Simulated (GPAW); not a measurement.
Computed results, one entry a study.

### BN: optical spectrum from first principles

Symmetry: P6_3/mmc, No. 194, hexagonal system. The conventional cell has a = 2.498 Å, b = 2.498 Å, c = 6.636 Å, α = 90.00°, β = 90.00°, γ = 120.00°. Nearest to N lie 3 B at 1.44 Å. B has 3 N at 1.44 Å nearest. Farther neighbours and most contacts between anions are not listed.

| Quantity | Value |
| --- | --- |
| method | DFT, LDA, plane-wave PAW (GPAW data sets), scalar-relativistic, RPA, optical limit (and 2 further levels or steps) |
| program | GPAW 26.7.0 |
| settings of one run | response mesh 18×18×6, line width 0.1 eV, local field cutoff 50 eV, cutoff 400 eV, RPA kernel |
| cost | 3 runs, 74 s in all on 1 thread of Arm Neoverse V2, shared host (the runs of this entry) |
| notes | The database entry behind the starting cell differs from later determinations by our own check (about 0.3 % short, minor phase). Excitons and phonon-assisted transitions are missing; LDA gaps are as a rule too small, which pulls the onset down and ε∞ up. Distinct maxima of Im ε, read by a parabola through the highest points, lie at 4.96 eV (7.1), 5.46 eV (14), 13.37 eV (7.7) and 13.95 eV (8.2) for E ∥ x. |
| electronic dielectric constant ε∞, mean over x, y and z (by symmetry where fewer were run) (RPA) | 4.17 |
| main peak of Im epsilon, first axis | 5.46 eV |

At this level (LDA, RPA) BN has a mean ε∞ = 4.17 and n = 2.23 at 1550 nm (E ∥ x), and Im ε peaks at 5.5 eV (E ∥ x). On the mesh the gap is 3.93 eV and the least direct gap 4.41 eV, so on this mesh the band edges lie at different points.

### Optical response of C

It takes space group Fd-3m (No. 227, cubic). Conventional cell: a = 3.567 Å, b = 3.567 Å, c = 3.567 Å, α = 90.00°, β = 90.00°, γ = 90.00°. Nearest to C lie 4 C at 1.54 Å.

| Property | Result |
| --- | --- |
| method | DFT, LDA, plane-wave PAW (GPAW data sets), scalar-relativistic, RPA, optical limit (and 2 further levels or steps) |
| program | GPAW 26.7.0 |
| settings of one run | response mesh 18×18×18, line width 0.1 eV, local field cutoff 80 eV, cutoff 500 eV, RPA kernel |
| cost | 3 runs, 23 s in all on 1 thread of Arm Neoverse V2, shared host (the runs of this entry) |
| notes | Excitons and phonon-assisted transitions are missing; LDA gaps are as a rule too small, which pulls the onset down and ε∞ up. Distinct maxima of Im ε, read by a parabola through the highest points, lie at 6.57 eV (3.5), 10.97 eV (23), 11.58 eV (25) and 13.16 eV (9.8). |
| electronic dielectric constant ε∞, mean over x, y and z (by symmetry where fewer were run) (RPA) | 5.81 |
| main peak of Im epsilon, first axis | 11.6 eV |

At this level (LDA, RPA) C has ε∞ = 5.81 and n = 2.42 at 1550 nm, and Im ε peaks at 11.6 eV. On the mesh the gap is 4.11 eV and the least direct gap 5.55 eV, so on this mesh the band edges lie at different points.

[Hosts, paths, dates, database ids (printed as entryN), source tags and the programs' standing remarks are cut or masked in the printed files.]
